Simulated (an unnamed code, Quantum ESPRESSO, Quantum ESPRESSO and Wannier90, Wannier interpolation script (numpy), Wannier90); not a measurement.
## CdAg: spin Hall conductivity from Wannier functions

Aim: the intrinsic spin Hall conductivity of CdAg and its change with filling.

Program: Quantum ESPRESSO and Wannier90. Level of theory: PBE, plane waves, spinors with spin–orbit coupling; Wannier interpolation. Results are calculated unless marked as measured.

## (1) Starting point

It takes space group Cmmm (No. 65, orthorhombic). The conventional cell has a = 3.361 Å, b = 4.799 Å, c = 4.693 Å, α = 90.00°, β = 90.00°, γ = 90.00°. Cd has 4 Ag at 2.89 Å and 4 Cd at 2.93 Å nearest. Ag has 4 Cd at 2.89 Å and 4 Ag at 2.93 Å nearest. Farther neighbours are not listed.

The cell is taken from the Materials Project. The cell comes from a database of computed structures and need not be a phase that has been made.

## (2) SCF on spinors

A spin Hall current needs spin–orbit coupling here, so the states are spinors from the start. The run fixes the density and the energy scale for the windows of the Wannier step.

The input, scf.in:

```
&control
  calculation = 'scf', prefix = 'w', outdir = './tmp', pseudo_dir = './pseudo'
/
&system
  ibrav = 0, nat = 2, ntyp = 2
  ecutwfc = 87
  occupations = 'smearing', smearing = 'fd', degauss = 0.003675
  nbnd = 55
  noncolin = .true., lspinorb = .true.
/
&electrons
  conv_thr = 1e-09, mixing_beta = 0.4, mixing_mode = 'plain', electron_maxstep = 100
/
CELL_PARAMETERS angstrom
 1.68062160 -2.39927887 0.00000000
 1.68062160 2.39927887 0.00000000
 0.00000000 0.00000000 4.69335226
ATOMIC_SPECIES
 Cd 1.0 Cd.upf
 Ag 1.0 Ag.upf
ATOMIC_POSITIONS crystal
 Cd 0.50000000 0.50000000 0.50000000
 Ag 0.00000000 0.00000000 0.00000000
K_POINTS automatic
 8 8 5 0 0 0
```

On the command line:

```
> OMP_NUM_THREADS=1 mpirun -n 4 pw.x -nk 4 -in scf.in > scf.out
```

Output:

```text
[excerpt: banner, timings and solver notes left out]
Program PWSCF v.7.5 starts
     bravais-lattice index     =            0
     lattice parameter (alat)  =       5.5356  a.u.
     unit-cell volume          =     255.4232 (a.u.)^3
     number of atoms/cell      =            2
     number of atomic types    =            2
     number of electrons       =        39.00
     number of Kohn-Sham states=           55
     kinetic-energy cutoff     =      87.0000  Ry
     charge density cutoff     =     348.0000  Ry
     scf convergence threshold =      1.0E-09
     mixing beta               =       0.4000
     number of iterations used =            8  plain     mixing
     Exchange-correlation= PBE
                           (   1   4   3   4   0   0   0)
     Non magnetic calculation with spin-orbit
     celldm(1)=   5.535649  celldm(2)=   0.000000  celldm(3)=   0.000000
     celldm(4)=   0.000000  celldm(5)=   0.000000  celldm(6)=   0.000000
     crystal axes: (cart. coord. in units of alat)
               a(1) = (   0.573720  -0.819051   0.000000 )
               a(2) = (   0.573720   0.819051   0.000000 )
               a(3) = (   0.000000   0.000000   1.602188 )
     reciprocal axes: (cart. coord. in units 2 pi/alat)
               b(1) = (  0.871505 -0.610462  0.000000 )
               b(2) = (  0.871505  0.610462 -0.000000 )
               b(3) = ( -0.000000  0.000000  0.624146 )
     PseudoPot. # 1 for Cd read from file:
     ./pseudo/Cd.upf
     Pseudo is Norm-conserving + core correction, Zval = 20.0
     Generated using ONCVPSP code by D. R. Hamann
     PseudoPot. # 2 for Ag read from file:
     ./pseudo/Ag.upf
     Pseudo is Norm-conserving + core correction, Zval = 19.0
     Generated using ONCVPSP code by D. R. Hamann
     atomic species   valence    mass     pseudopotential
     Cd               20.00     1.00000     Cd( 1.00)
     Ag               19.00     1.00000     Ag( 1.00)
      8 Sym. Ops., with inversion, found
   Cartesian axes
     site n.     atom                  positions (alat units)
         1        Cd     tau(   1) = (   0.5737204   0.0000000   0.8010940  )
         2        Ag     tau(   2) = (   0.0000000   0.0000000   0.0000000  )
     number of k points=    63  Fermi-Dirac smearing, width (Ry)=  0.0037
                       cart. coord. in units 2pi/alat
        k(    1) = (   0.0000000   0.0000000   0.0000000), wk =   0.0031250
        k(    2) = (   0.0000000   0.0000000   0.1248293), wk =   0.0062500
[... cut ...]
   -45.8376 -45.8376 -42.8315 -42.8315 -37.7483 -37.7483 -37.7298 -37.7298
     6.5414   6.5414   6.8454   6.8454   7.3386   7.3386   7.7170   7.7170
     8.4346   8.4346  10.8310  10.8310  11.4363  11.4363  11.9868  11.9868
    12.2758  12.2758  13.2188  13.2188  14.8590  14.8590  17.6867  17.6867
    20.9715  20.9715  21.5491  21.5491  21.7550  21.7550  25.8098  25.8098
    26.9927  26.9927  27.0842  27.0842  28.0906  28.0906  28.6441
          k =-0.8715 0.0000 0.1248 (  3516 PWs)   bands (ev):
   -86.5749 -86.5749 -75.7968 -75.7968 -51.6831 -51.6831 -45.8857 -45.8857
   -45.8379 -45.8379 -42.8316 -42.8316 -37.7484 -37.7484 -37.7299 -37.7299
     6.5717   6.5717   6.8779   6.8779   7.3911   7.3911   7.7987   7.7987
     8.4387   8.4387  10.7362  10.7362  11.1832  11.1832  11.8508  11.8508
    12.2201  12.2201  13.2138  13.2138  15.4956  15.4956  17.6626  17.6626
    20.3847  20.3847  20.7513  20.7513  21.8520  21.8520  26.3882  26.3882
    27.3672  27.3672  27.7695  27.7695  28.2327  28.2327  28.3896
          k =-0.8715 0.0000 0.2497 (  3514 PWs)   bands (ev):
   -86.5749 -86.5749 -75.7968 -75.7968 -51.6831 -51.6831 -45.8856 -45.8856
   -45.8379 -45.8379 -42.8317 -42.8317 -37.7485 -37.7485 -37.7300 -37.7300
     6.6216   6.6216   6.9324   6.9324   7.4824   7.4824   7.9455   7.9455
     8.4469   8.4469  10.5661  10.5661  10.8414  10.8414  11.6224  11.6224
    12.1628  12.1628  13.2086  13.2086  16.9042  16.9042  17.6086  17.6086
    18.9211  18.9211  19.6008  19.6008  23.1138  23.1138  25.4460  25.4460
    26.3925  26.3925  27.7979  27.7979  30.6785  30.6786  31.6044
     the Fermi energy is    16.6698 ev
!    total energy              =    -660.62348156 Ry
     estimated scf accuracy    <          9.4E-10 Ry
     smearing contrib. (-TS)   =      -0.00017414 Ry
     internal energy E=F+TS    =    -660.62330742 Ry
     The total energy is F=E-TS. E is the sum of the following terms:
     one-electron contribution =    -294.61658207 Ry
     hartree contribution      =     165.09313910 Ry
     xc contribution           =     -94.79819894 Ry
     ewald contribution        =    -436.30166551 Ry
     convergence has been achieved in   9 iterations
     XML data file, charge density, pseudopotentials, collected wavefunctions
     Called by init_run:
     Called by electrons:
     Called by c_bands:
     Called by *egterg:
     Called by h_psi:
                                        0.00s GPU  (     622 calls)
     General routines
     Parallel routines
=------------------------------------------------------------------------------=
   JOB DONE.
=------------------------------------------------------------------------------=
=------------------------------------------------------------------------------=
   JOB DONE.
=------------------------------------------------------------------------------=
```

Elapsed: 62 s, on 4 MPI ranks of Intel Xeon Platinum 8375C at 2.90GHz (Ice Lake), shared host.

Read from the output:

* Fermi energy: 16.67 eV

The run, held to time reversal, converged; its Fermi energy lies at 16.67 eV on this program's zero.

## (3) States along a path

A path that lies mostly off the mesh serves as the test of the interpolation.

The input, bands.in:

```
&control
  calculation = 'bands', prefix = 'w', outdir = './tmp', pseudo_dir = './pseudo', verbosity = 'low'
/
&system
  ibrav = 0, nat = 2, ntyp = 2
  ecutwfc = 87
  occupations = 'smearing', smearing = 'fd', degauss = 0.003675
  nbnd = 55
  noncolin = .true., lspinorb = .true.
/
&electrons
  conv_thr = 1e-09, mixing_beta = 0.4, mixing_mode = 'plain', electron_maxstep = 100, diago_full_acc = .true.
/
CELL_PARAMETERS angstrom
 1.68062160 -2.39927887 0.00000000
 1.68062160 2.39927887 0.00000000
 0.00000000 0.00000000 4.69335226
ATOMIC_SPECIES
 Cd 1.0 Cd.upf
 Ag 1.0 Ag.upf
ATOMIC_POSITIONS crystal
 Cd 0.50000000 0.50000000 0.50000000
 Ag 0.00000000 0.00000000 0.00000000
K_POINTS crystal_b
6
 0.00000000 0.00000000 0.00000000 10
 -0.50000000 0.50000000 0.00000000 10
 -0.37266437 0.62733563 0.00000000 10
 0.37266437 0.37266437 0.00000000 10
 0.00000000 0.00000000 0.00000000 10
 0.00000000 0.00000000 0.50000000 10
```

On the command line:

```
> OMP_NUM_THREADS=1 mpirun -n 4 pw.x -nk 4 -in bands.in > bands.out
```

Output:

```text
[excerpt: banner, timings and solver notes left out]
[banner, memory and clock lines left out]
     bravais-lattice index     =            0
     lattice parameter (alat)  =       5.5356  a.u.
     unit-cell volume          =     255.4232 (a.u.)^3
     number of atoms/cell      =            2
     number of atomic types    =            2
     number of electrons       =        39.00
     number of Kohn-Sham states=           55
     kinetic-energy cutoff     =      87.0000  Ry
     charge density cutoff     =     348.0000  Ry
     Exchange-correlation= PBE
[...]
-86.5803 -86.5803 -75.8065 -75.8065 -51.6642 -51.6642 -45.8377 -45.8377
   -45.8303 -45.8303 -42.8014 -42.8014 -37.7302 -37.7302 -37.6602 -37.6602
     6.7173   6.7173   6.7676   6.7676   7.7067   7.7067   7.8354   7.8354
     8.1196   8.1196   9.5042   9.5042  10.0293  10.0293  11.0098  11.0098
    11.4168  11.4168  12.1200  12.1200  12.3145  12.3145  12.5659  12.5659
    26.0429  26.0429  26.3930  26.3930  29.5237  29.5237  30.6021  30.6021
    30.6655  30.6655  32.0346  32.0346  32.3530  32.3530  33.4708
     XML data file, pseudopotentials, collected wavefunctions
                                        0.00s GPU  (     488 calls)
                                        0.00s GPU  (     488 calls)
```

The job ended after 39 s (4 MPI ranks).

## (4) Non-self-consistent run

This interface needs every point of a uniform mesh, without symmetry, and many empty states for the outer window.

The input, nscf.in:

```
&control
  calculation = 'nscf', prefix = 'w', outdir = './tmp', pseudo_dir = './pseudo', verbosity = 'low'
/
&system
  ibrav = 0, nat = 2, ntyp = 2
  ecutwfc = 87
  occupations = 'smearing', smearing = 'fd', degauss = 0.003675
  nbnd = 90
  noncolin = .true., lspinorb = .true.
  nosym = .true., noinv = .true.
/
&electrons
  conv_thr = 1e-09, mixing_beta = 0.4, mixing_mode = 'plain', electron_maxstep = 100, diago_full_acc = .true.
/
CELL_PARAMETERS angstrom
 1.68062160 -2.39927887 0.00000000
 1.68062160 2.39927887 0.00000000
 0.00000000 0.00000000 4.69335226
ATOMIC_SPECIES
 Cd 1.0 Cd.upf
 Ag 1.0 Ag.upf
ATOMIC_POSITIONS crystal
 Cd 0.50000000 0.50000000 0.50000000
 Ag 0.00000000 0.00000000 0.00000000
K_POINTS crystal
75
 0.0000000000 0.0000000000 0.0000000000 0.01333333
 0.0000000000 0.0000000000 0.3333333333 0.01333333
 0.0000000000 0.0000000000 0.6666666667 0.01333333
 ... (the rest of the uniform mesh)
```

On the command line:

```
> OMP_NUM_THREADS=1 mpirun -n 4 pw.x -nk 4 -in nscf.in > nscf.out
```

Output:

```text
[excerpt: banner, timings and solver notes left out]
[banner, memory and clock lines left out]
     bravais-lattice index     =            0
     lattice parameter (alat)  =       5.5356  a.u.
     unit-cell volume          =     255.4232 (a.u.)^3
     number of atoms/cell      =            2
     number of atomic types    =            2
     number of electrons       =        39.00
     number of Kohn-Sham states=           90
     kinetic-energy cutoff     =      87.0000  Ry
     charge density cutoff     =     348.0000  Ry
[...]
37.4500  37.4500  38.1389  38.1389  39.9014  39.9014  40.6045  40.6045
    40.7226  40.7226  41.2848  41.2848  42.9614  42.9614  43.2996  43.2996
    44.0539  44.0539  44.4759  44.4759  47.8431  47.8431  48.5034  48.5034
    49.2329  49.2329  50.1145  50.1145  51.1771  51.1771  51.4567  51.4567
    53.3893  53.3893
     the Fermi energy is    16.6817 ev
     (compare with:    16.6698 eV, computed in scf)
     XML data file, pseudopotentials, collected wavefunctions
                                        0.00s GPU  (     855 calls)
                                        0.00s GPU  (     855 calls)
```

The job ended after 2.4 min (4 MPI ranks; 9.6 min of CPU time).

## (5) The interface to Wannier90

Overlaps between neighbouring points give spreads and the position operator; the spin matrices serve the spin current.

The input, pw2wan.in:

```
&inputpp
  outdir = './tmp', prefix = 'w', seedname = 'w'
  write_mmn = .true., write_amn = .true., write_spn = .true., spn_formatted = .true.
/
```

On the command line:

```
> OMP_NUM_THREADS=1 mpirun -n 4 pw2wannier90.x -in pw2wan.in > pw2wannier90.out
```

Output:

```text
[excerpt: banner, timings and solver notes left out]
[banner, memory and clock lines left out]
     Reading nscf_save data
     ./tmp/w.save/
     IMPORTANT: XC functional enforced from input :
     Exchange-correlation= PBE
                           (   1   4   3   4   0   0   0)
     Any further DFT definition will be discarded
     Please, verify this is what you really want
     Reading collected, re-writing distributed wavefunctions
      Spin CASE ( non-collinear )
  Wannier mode is: standalone
  -----------------
  *** Reading nnkp
  -----------------
[...]
0.573720    0.000000    0.801094  1  1  1    1.000000
[... cut ...]
  *** Compute  A projections
  Number of local k points =       75
  AMN calculated
  ---------------
  *** Compute  M
  ---------------
  Number of local k points =       75
  MMN calculated
  ------------------
  *** Compute  Spin
  ------------------
  Number of local k points =       75
  SPIN calculated
  *** Orbital terms are not computed
  *** SHC terms are not computed
  ----------------
  *** Write bands
  ----------------
  *** Plot info is not printed
  *** Parity info is not printed
  ------------
  *** Stop pp
  ------------
     Internal routines:
     Internal routines:
```

Run time: 32 s. Hardware: 4 MPI ranks; 2.1 min of CPU time.

## (6) Wannier90

Wannier90 first disentangles the subspace, then fixes the gauge.

The input, w.win:

```
num_wann = 36
num_bands = 74
exclude_bands = 1-16
dis_win_max = 50.89
dis_froz_max = 19.67
dis_num_iter = 200
dis_conv_tol = 1e-7
dis_mix_ratio = 0.8
num_iter = 200
conv_tol = 1e-6
conv_window = 4
num_print_cycles = 50
guiding_centres = true
spinors = true
spn_formatted = true
write_u_matrices = true
begin projections
f=0.500000,0.500000,0.500000:s;p;d
f=0.000000,0.000000,0.000000:s;p;d
end projections
begin unit_cell_cart
ang
 1.68062160 -2.39927887 0.00000000
 1.68062160 2.39927887 0.00000000
 0.00000000 0.00000000 4.69335226
end unit_cell_cart
begin atoms_frac
Cd 0.50000000 0.50000000 0.50000000
Ag 0.00000000 0.00000000 0.00000000
end atoms_frac
mp_grid = 5 5 3
begin kpoints
 0.0000000000 0.0000000000 0.0000000000
 0.0000000000 0.0000000000 0.3333333333
 0.0000000000 0.0000000000 0.6666666667
 ... (the rest of the uniform mesh)
end kpoints
```

On the command line:

```
> OMP_NUM_THREADS=1 mpirun -n 4 wannier90.x w > wannier90.out
```

Output:

```text
[excerpt: banners, tables of k-points and intermediate centres left out]
                                    SYSTEM
                                    ------
                              Lattice Vectors (Ang)
                    a_1     1.680622  -2.399279   0.000000
                    a_2     1.680622   2.399279   0.000000
                    a_3     0.000000   0.000000   4.693352
                   Unit Cell Volume:      37.84982  (Ang^3)
                        Reciprocal-Space Vectors (Ang^-1)
                    b_1     1.869304  -1.309390   0.000000
                    b_2     1.869304   1.309390  -0.000000
                    b_3    -0.000000   0.000000   1.338741
 *----------------------------------------------------------------------------*
 |   Site       Fractional Coordinate          Cartesian Coordinate (Ang)     |
 +----------------------------------------------------------------------------+
 | cd   1   0.50000   0.50000   0.50000   |    1.68062   0.00000   2.34668    |
 | ag   1   0.00000   0.00000   0.00000   |    0.00000   0.00000   0.00000    |
 *----------------------------------------------------------------------------*
                                ------------
                                K-POINT GRID
                                ------------
             Grid size =  5 x  5 x  3      Total points =   75
 *---------------------------------- MAIN ------------------------------------*
 |  Number of Wannier Functions               :                36             |
 |  Number of Objective Wannier Functions     :                36             |
 |  Number of input Bloch states              :                74             |
[... cut ...]
  WF centre and spread    4  (  1.685160, -0.088568,  2.960227 )     1.08240662
  WF centre and spread    5  (  1.021700, -0.001082,  2.345358 )     1.04239458
  WF centre and spread    6  (  1.011710, -0.015242,  2.346968 )     1.04033974
  WF centre and spread    7  (  1.681437,  0.478700,  1.905341 )     1.01608482
  WF centre and spread    8  (  1.665930,  0.651937,  2.294012 )     1.04579071
  WF centre and spread    9  (  1.680600, -0.000039,  2.345528 )     0.53139710
  WF centre and spread   10  (  1.671667, -0.008024,  1.808395 )     1.01236318
  WF centre and spread   11  (  1.680260,  0.000001,  2.346777 )     0.53107102
  WF centre and spread   12  (  1.683345, -0.000032,  2.347904 )     0.53060847
  WF centre and spread   13  (  1.678892,  0.466587,  2.797762 )     1.01632574
  WF centre and spread   14  (  1.681356,  0.060899,  2.417977 )     0.58533518
  WF centre and spread   15  (  2.338939,  0.001066,  2.348353 )     1.04108760
  WF centre and spread   16  (  2.347982,  0.016771,  2.341347 )     1.04066980
  WF centre and spread   17  (  1.680244, -0.000047,  2.346674 )     0.53416522
  WF centre and spread   18  (  1.675933, -0.000455,  2.346728 )     0.53440844
  WF centre and spread   19  (  0.708337, -0.013297,  0.005059 )     1.07339331
  WF centre and spread   20  ( -0.708983,  0.008583, -0.014465 )     1.07355126
  WF centre and spread   21  (  0.000863,  0.443032, -0.531680 )     1.03868598
  WF centre and spread   22  ( -0.000734, -0.445459,  0.508172 )     1.03274689
  WF centre and spread   23  ( -0.709867, -0.016684, -0.001536 )     1.06489397
  WF centre and spread   24  (  0.709432,  0.012042, -0.009341 )     1.07346101
  WF centre and spread   25  (  0.002797, -0.558560,  0.088806 )     1.00910321
  WF centre and spread   26  ( -0.002731,  0.522464, -0.187725 )     0.98739562
  WF centre and spread   27  ( -0.003656, -0.128593,  0.541506 )     1.00196420
  WF centre and spread   28  (  0.003577,  0.068842, -0.489224 )     0.96374771
  WF centre and spread   29  (  0.000043, -0.000003, -0.000221 )     0.63123337
  WF centre and spread   30  ( -0.000447,  0.000054,  0.005251 )     0.63239050
  WF centre and spread   31  (  0.003619, -0.278026, -0.441117 )     0.94889498
  WF centre and spread   32  ( -0.002876,  0.378495,  0.516117 )     1.01297746
  WF centre and spread   33  ( -0.001353,  0.544833,  0.339469 )     1.03273952
  WF centre and spread   34  (  0.001468, -0.539971, -0.325218 )     1.02218406
  WF centre and spread   35  ( -0.000220,  0.007769, -0.000107 )     0.62221283
  WF centre and spread   36  (  0.000321, -0.005918,  0.000070 )     0.62204048
  Sum of centres and spreads ( 30.249958,  0.001388, 42.246308 )    32.49405638
         Spreads (Ang^2)       Omega I      =    25.715097369
        ================       Omega D      =     0.010636226
                               Omega OD     =     6.768322810
    Final Spread (Ang^2)       Omega Total  =    32.494056405
 Writing checkpoint file w.chk... done
 *---------------------------------------------------------------------------*
 |                               PLOTTING                                    |
 *---------------------------------------------------------------------------*
 *===========================================================================*
 *===========================================================================*
 All done: wannier90 exiting
```

This step gave:

* gauge-invariant spread: 25.72 Å²
* diagonal spread: 0.01064 Å²
* off-diagonal spread: 6.768 Å²
* total spread: 32.49 Å²

[end of part 1 of 2]

[Logs and program files are shortened in this print: banners, set-up blocks, solver, clock and traceback lines can be left out without a mark of their own.]

[Logs are printed without paths, hosts, clocks, repeated set-up lines and the standing remarks that a program may print on its own settings, such as how far it seeks lower states.]

[Hosts, paths, dates, database ids (printed as entryN), source tags and the programs' standing remarks are cut or masked in the printed files.]

[Where a cell is said to come from a database of computed structures, the database is the Materials Project.]

[Lattice constants of own cells that a recipe calls measured were typed without a cited source.]
